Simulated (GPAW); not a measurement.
Planning a run of GPAW 26.7.0 on SnO2 (Cassiterite). The input:

```python
import json
import numpy as np
from gpaw.mpi import world
from gpaw.response.g0w0 import G0W0

gw = G0W0('full.gpw',
    filename='gw',
    kpts=[0],
    bands=(24, 28),
    ecut=np.float64(127.463),
    integrate_gamma='WS',
    ppa=True,
    ecut_extrapolation=True)
gw.calculate()
res = {mode: {k: v for k, v in r.items() if k != 'sigma_eskwn'}
       for mode, r in gw.all_results.items()}

if world.rank == 0:
    with open('result.json', 'w') as f:
        json.dump(res, f, default=lambda x: x.tolist())
```

```sh
mpirun -n 8 gpaw python run.py
```

The stored states that it reads are on a 4×4×4 mesh. The structure is tetragonal, space group P4_2/mnm (No. 136). The conventional cell has a = 4.738 Å, b = 4.738 Å, c = 3.282 Å, α = 90.00°, β = 90.00°, γ = 90.00°. Sn has 6 O at 2.06 to 2.09 Å nearest. Nearest to O lie 3 Sn at 2.06 to 2.09 Å. Farther neighbours and most contacts between anions are not listed.

**Question.** How long will it take on 8 MPI ranks of Intel Xeon 6975P-C (Granite Rapids), shared host, and how much memory?

It took 3.4 min; on shared hardware allow 1.7 min to 6.8 min. Peak host memory was 3.0 GiB.

The screening grows as filled bands × empty bands × pairs of k points, times the square of the screening basis for the matrix.

[Paths, hosts, dates, memory and timing lines, banners, echoed tables and standing remarks are left out of the program output.]

[Logs are printed without paths, hosts, clocks, repeated set-up lines and the standing remarks that a program may print on its own settings, such as how far it seeks lower states.]

[Runs of the session that timed out or met a known fault of the program may be left out.]

[Hosts, paths, dates, database ids (printed as entryN), source tags and the programs' standing remarks are cut or masked in the printed files.]
